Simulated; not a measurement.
# C on the P site (charge -1) in GaP: levels by LDA and G0W0, part 2 of 2

Wanted: localised states, quasiparticle levels and excitons of C on the P site (charge -1) in GaP.

LDA, HSE06 and G0W0 in a supercell, plane waves, PAW. Known limits of the many-body steps: not at the basis limit; charged cell, levels uncorrected; no spin-orbit coupling.

So far. Step 3 (The perfect supercell: G0W0): The gap on the mesh goes from 1.50 eV to 1.99 eV, a correction of +0.49 eV. Between the two edge states, bare exchange in place of the xc potential would open the gap by 5.58 eV, and correlation takes back 5.08 eV. Step 4 (The perfect supercell: HSE06): The gap stands +0.79 eV against LDA.

### Step 7. The defect cell: G0W0, 2×2×2 mesh, 770 empty bands, screening to 90 eV, PAW set soft_1 files

This step: G0W0 on LDA, plane waves, PAW; PAW set soft_1.

input.yaml reads:

```yaml
crystal:
  lattice:
    - [-5.4505, 5.4505, -5.4505]
    - [5.4505, 5.4505, 5.4505]
    - [5.4505, -5.4505, -5.4505]
  atoms:
    - { symbol: Ga, position: [0.0, 0.0344801406, 0.0] }
    - { symbol: Ga, position: [0.2155198594, 0.4655198594, 0.2155198594] }
    - { symbol: Ga, position: [0.4984339876, -0.004512702, 0.4984339876] }
    - { symbol: Ga, position: [0.7529466896, 0.504512702, 0.7529466896] }
    - { symbol: Ga, position: [0.7844801406, 0.25, 0.0] }
    - { symbol: Ga, position: [0.0, 0.7515660124, 0.2470533104] }
    - { symbol: Ga, position: [0.2470533104, 0.25, 0.5015660124] }
    - { symbol: Ga, position: [0.4984339876, 0.7484339876, 0.745487298] }
    - { symbol: Ga, position: [0.5015660124, 0.4970533104, 0.0] }
    - { symbol: Ga, position: [0.7529466896, 0.0029466896, 0.254512702] }
    - { symbol: Ga, position: [0.0, 0.4970533104, 0.5015660124] }
    - { symbol: Ga, position: [0.254512702, 0.0029466896, 0.7529466896] }
    - { symbol: Ga, position: [0.2470533104, 0.7515660124, 0.0] }
    - { symbol: Ga, position: [0.5015660124, 0.25, 0.2470533104] }
    - { symbol: Ga, position: [0.745487298, 0.7484339876, 0.4984339876] }
    - { symbol: Ga, position: [0.0, 0.25, 0.7844801406] }
    - { symbol: C, position: [0.0, 0.25, 0.0] }
    - { symbol: P, position: [0.2464903815, 0.7417395431, 0.2464903815] }
    - { symbol: P, position: [0.5, 0.25, 0.5] }
    - { symbol: P, position: [0.7547508384, 0.7582604569, 0.7547508384] }
    - { symbol: P, position: [0.7535096185, 0.4952491616, 0.0] }
    - { symbol: P, position: [0.0, 0.0035096185, 0.2452491616] }
    - { symbol: P, position: [0.2464903815, 0.4964903815, 0.4917395431] }
    - { symbol: P, position: [0.5082604569, 0.0047508384, 0.7547508384] }
    - { symbol: P, position: [0.5, 0.75, 0.0] }
    - { symbol: P, position: [0.7535096185, 0.25, 0.2452491616] }
    - { symbol: P, position: [0.0, 0.75, 0.5] }
    - { symbol: P, position: [0.2452491616, 0.25, 0.7535096185] }
    - { symbol: P, position: [0.2452491616, 0.0035096185, 0.0] }
    - { symbol: P, position: [0.4917395431, 0.4964903815, 0.2464903815] }
    - { symbol: P, position: [0.7547508384, 0.0047508384, 0.5082604569] }
    - { symbol: P, position: [0.0, 0.4952491616, 0.7535096185] }
total_charge: -1
kpoints:
  mp_grid: { grid: [2, 2, 2] }
hamiltonian:
  xc: lda
  pseudopotentials: { kind: paw, paw: { folder: soft_1 }, xc_functional: pbe }
scf:
  occupations: { method: fixed }
gw:
  n_empty_bands: 770
  ecut_chi: 90.0
  qp_bands: [v5, c5]
  screening: { model: contour_deformation }
```

Launch:

```bash
> dft run input.yaml --threads 4 --pin off --max-ram 17510MiB --backend cpu --events-out ev --progress --plain --runs-dir out
```

Numbers of over 12 decimals in the logs are rounded to 6 here.

The program printed:

```text
[...]
Crystal: 32 atoms, lattice volume = 647.693 Å³
Basis set: ecut = 420 eV, 12623 PW (Γ)
Bands: 176, of which v1, the nominal top of the filled ones, is band 144 counted from 1 (143 counted from 0)
Symmetry: 24 space group operations
[...]
k-points: 3 of 8
[...]
SCF iter   1: F=—  HF=-70450.946438 eV  |F-HF|=—  |Δ(HF+E_count)|=         —  Δρ=4.27e-2  dr2=1.35e1  ethr=3.10e-3  ⟨swp⟩=6.0  Hψ=1681  notcnv=0  defer=82
[...]
SCF iter  11: F=-70447.461552 eV  HF=-70447.461552 eV  |F-HF|=7.70e-9  |Δ(HF+E_count)|=   6.85e-8  Δρ=1.16e-6  dr2=1.08e-8  ethr=2.79e-11  ⟨swp⟩=3.0  Hψ=1401  notcnv=0
SCF 1 converged in 11 iterations: F = -70447.461552 eV  dr2 = 1.08e-8
[...]
G₀W₀ screening: q 1/3
[... further progress lines ...]
[...]
SCF converged after 11 iterations
Free energy (F): -70447.461552 eV
[...]
Internal energy: -70447.461552 eV  (E = F + TS)
E sigma→0 (E₀):  -70447.461552 eV
Fermi energy:    6.694239 eV
[...]
--- Band table (eV) ---
  k-point 0: bands = [... 140 lower, 5.6392, 6.6942, 6.6942, 6.6942, 8.0019, 8.0762, 8.0762, 8.3728, ... 28 higher]
  k-point 1: bands = [... 140 lower, 5.3767, 5.3841, 6.4099, 6.4582, 8.6292, 8.7776, 9.1046, 9.1208, ... 28 higher]
  k-point 2: bands = [... 140 lower, 5.5988, 5.5988, 5.7098, 5.7098, 7.9621, 8.1954, 8.1954, 8.1954, ... 28 higher]
[...]
0   140      5.6392   -16.2932     1.7438   -14.4047  0.7490     5.4942     5.4945  root
     0   141      5.6392   -16.2932     1.7438   -14.4047  0.7490     5.4942     5.4945  root
     0   142      6.6942   -17.0557     1.4321   -15.5377  0.7548     6.6083     6.6084  root
     0   143      6.6942   -17.0557     1.4321   -15.5377  0.7548     6.6083     6.6084  root
     0   144      6.6942   -17.0557     1.4321   -15.5377  0.7548     6.6083     6.6084  root
     0   145      8.0019   -10.0574    -3.7693   -14.5514  0.7702     8.7383     8.7265  root
     0   146      8.0762    -6.9783    -3.6629   -11.0164  0.7826     8.4540     8.4514  root
     0   147      8.0762    -6.9783    -3.6629   -11.0164  0.7826     8.4540     8.4514  root
     0   148      8.3728    -7.9479    -3.7453   -12.2381  0.7751     8.9240     8.9178  root
     0   149      8.3728    -7.9479    -3.7453   -12.2381  0.7751     8.9240     8.9178  root
     1   140      5.3636   -16.1853     1.8161   -14.2151  0.7475     5.2091     5.2096  root
     1   141      5.3767   -16.0628     1.7291   -14.2010  0.7483     5.2437     5.2440  root
     1   142      5.3841   -15.9567     1.7165   -14.1260  0.7481     5.2697     5.2699  root
     1   143      6.4099   -17.0160     1.5456   -15.3960  0.7527     6.3354     6.3355  root
[...]
2   145      7.9621    -9.5576    -3.6474   -13.8908  0.7719     8.6580     8.6479  root
     2   146      8.1954    -9.4252    -3.7336   -13.8702  0.7732     8.9180     8.9067  root
     2   147      8.1954    -9.4252    -3.7336   -13.8702  0.7732     8.9180     8.9067  root
     2   148      8.1954    -9.4252    -3.7336   -13.8702  0.7732     8.9180     8.9067  root
     2   149      8.7521    -7.6646    -3.8036   -12.0362  0.7751     9.3270     9.3201  root
```

It took 12 min on 4 threads of Arm Neoverse V1, shared host; peak memory 7.2 GiB.

Numbers from this step:

* bands summed: 914
* RPA ε∞ on this mesh (eigenvalues): 13.66, 13.66, 13.66
* plane waves in the screening matrix: 1253
* q-points in the mesh: 8
* G0W0, highest filled to lowest empty level: 1.843 eV
* k of the highest filled level: 0, 0, 0
* k of the lowest empty level: 0, 0, 0
* the same at the start: 1.268 eV
* Z of the highest filled level: 0.7548
* Z of the lowest empty level: 0.7826
* least direct G0W0 gap on the computed points: 1.843 eV

The gap on the mesh goes from 1.27 eV to 1.84 eV, a correction of +0.58 eV, though a band edge has moved to another state.

Limits: finite bands, cutoff and mesh; charged cell, levels uncorrected; no spin-orbit coupling. v1 is the top filled band, c1 the lowest empty one. The levels before and after the correction (eV, zero at the valence-band top of each column):

```tsv
	conduction bottom	valence top
Kohn-Sham	1.27	0.00
G0W0	1.84	0.00
```

```tsv
	level	occupation	energy (eV)
Kohn-Sham	Γ v5-v4	2	-1.055
Kohn-Sham	Γ v3-v1	2	0.000
Kohn-Sham	Γ c1	0	1.308
Kohn-Sham	Γ c2-c3	0	1.382
Kohn-Sham	Γ c4-c5	0	1.679
G0W0	Γ v5-v4	2	-1.114
G0W0	Γ v3-v1	2	0.000
G0W0	Γ c1	0	2.118
G0W0	Γ c2-c3	0	1.843
G0W0	Γ c4-c5	0	2.309
```

### Step 8. The defect cell: HSE06

This step: DFT, HSE06, plane waves, PAW; PAW set soft_1.

input.yaml, as its differences from that of step 7:

```diff
@@ -42,10 +42,8 @@
 hamiltonian:
-  xc: lda
-  pseudopotentials: { kind: paw, paw: { folder: soft_1 }, xc_functional: pbe }
+  xc: hse06
+  pseudopotentials: { kind: paw, paw: { folder: soft_1 } }
 scf:
   occupations: { method: fixed }
-gw:
-  n_empty_bands: 770
-  ecut_chi: 90.0
-  qp_bands: [v5, c5]
-  screening: { model: contour_deformation }
+  n_extra_bands: 7
+output:
+  eigenvalues: true
```

The program printed:

```text
[...]
Crystal: 32 atoms, lattice volume = 647.693 Å³
Basis set: ecut = 420 eV, 12623 PW (Γ)
Bands: 151, of which v1, the nominal top of the filled ones, is band 144 counted from 1 (143 counted from 0)
Symmetry: 24 space group operations
[...]
k-points: 3 of 8
[...]
SCF iter   1: F=—  HF=-72120.539733 eV  |F-HF|=—  |Δ(HF+E_count)|=         —  Δρ=4.40e-2  dr2=1.48e1  ethr=1.00e-1  ⟨swp⟩=4.7  Hψ=1393  notcnv=0
[...]
SCF iter   7: F=-72118.607010 eV  HF=-72118.606948 eV  |F-HF|=6.19e-5  |Δ(HF+E_count)|=   1.40e-4  Δρ=2.22e-4  dr2=1.72e-4  ethr=9.00e-7  ⟨swp⟩=4.3  Hψ=1247  notcnv=0
SCF 1 stopped early in 7 iterations: F = -72118.607010 eV  dr2 = 1.72e-4
[...]
Frozen-core exchange: fock
SCF iter   1: F=—  HF=-72134.944734 eV  |F-HF|=—  |Δ(HF+E_count)|=         —  Δρ=1.42e-2  dr2=5.33e-1  ethr=5.97e-7  ⟨swp⟩=9.3  Hψ=3235  notcnv=0
[...]
SCF iter   5: F=-72134.857069 eV  HF=-72134.857069 eV  |F-HF|=3.83e-8  |Δ(HF+E_count)|=   1.17e-6  Δρ=3.26e-6  dr2=7.84e-8  ethr=3.68e-11  ⟨swp⟩=5.3  Hψ=1874  notcnv=0  defer=10
SCF 3 converged in 5 iterations: F = -72134.857069 eV  dr2 = 7.84e-8
[...]
the search or the solves at the SCF's close seem to have found levels that the self-consistency loop had missed (the run counts 1). By its estimate they hold under 1e-12 electrons; where the run keeps them, the occupations were computed again with them
[...]
Free energy (F): -72134.857065 eV
Frozen-core exchange: fock
[...]
Internal energy: -72134.857065 eV  (E = F + TS)
E sigma→0 (E₀):  -72134.857065 eV
Fermi energy:    6.505485 eV
[...]
--- Band table (eV) ---
  k-point 0: bands = [... 140 lower, 5.3722, 6.5055, 6.5055, 6.5055, 8.6661, 8.6661, 8.7626, 9.0627, ... 3 higher]
  k-point 1: bands = [... 140 lower, 5.1324, 5.1500, 6.2090, 6.2523, 9.3081, 9.4474, 9.8585, 9.8881, ... 3 higher]
  k-point 2: bands = [... 140 lower, 5.3269, 5.3269, 5.4430, 5.4430, 8.7338, 9.0042, 9.0042, 9.0042, ... 3 higher]
```

Elapsed: 2.6 min, on 4 threads; peak memory 6.3 GiB; 9.9 min of CPU time.

Numbers from this step:

- highest filled to lowest empty level: 2.161 eV
- highest filled level at: k = Γ
- lowest empty level at: k = Γ
- least direct gap: 2.161 eV
- exact-exchange fraction: 0.25

The gap stands +0.89 eV against LDA, and the conduction bottom moves to Γ.

### Step 9. Levels and corrections

Bands near the gap of the defect cell: share of density within 3 Å of the centre, width over the mesh, and mean G0W0 correction less that of v1. Within a degenerate set only the sum of the shares has meaning.

```tsv
band	share near centre	LDA width (eV)	mean correction (eV)	Z
v5	0.11	0.28	−0.04	0.75
v4	0.19	0.26	−0.03	0.75
v3	0.16	1.31	−0.004	0.75
v2	0.20	0.98	+0.01	0.75
v1	0.07	0.98	+0.00	0.75
c1	0.26	0.67	+0.75	0.77
c2	0.11	0.70	+0.63	0.78
c3	0.23	1.03	+0.69	0.77
c4	0.25	0.93	+0.75	0.77
c5	0.13	0.79	+0.70	0.77
```

```tsv
level	gap, perfect (eV)	highest filled to lowest empty, defect cell (eV)
LDA	1.50	1.27
HSE06	2.29	2.16
G0W0	1.99	1.84
```

### Step 10. Results

| Item | Value |
| --- | --- |
| LDA, defect cell | 1.27 eV |
| HSE06, defect cell | 2.16 eV |
| G0W0, defect cell | 1.84 eV |
| G0W0, perfect cell | 1.99 eV |
| supercell | 32 atoms, 2×2×2 mesh |
| known limits | not at the basis limit; charged cell, levels uncorrected; no spin-orbit coupling |

What this shows: No band shown gathers strongly near the centre, so the defect puts no clear level into the gap. G0W0 opens the host gap by +0.49 eV and the separation of highest filled and lowest empty level in the defect cell by +0.58 eV. Levels are vertical, at one geometry; charge transition levels would need relaxation in each state. The cell is charged and its levels carry no finite-size correction. The many-body steps are scalar-relativistic: spin-orbit coupling is not in them.

[Paths, hosts, dates, memory and timing lines, banners, echoed tables and standing remarks are left out of the program output.]

[Logs are printed without paths, hosts, clocks, repeated set-up lines and the standing remarks that a program may print on its own settings, such as how far it seeks lower states.]

[Runs of the session that timed out or met a known fault of the program may be left out.]

[Cells called generated may have been cut or substituted from an entry of the Crystallography Open Database or the Materials Project.]

[Hosts, paths, dates, database ids (printed as entryN), source tags and the programs' standing remarks are cut or masked in the printed files.]
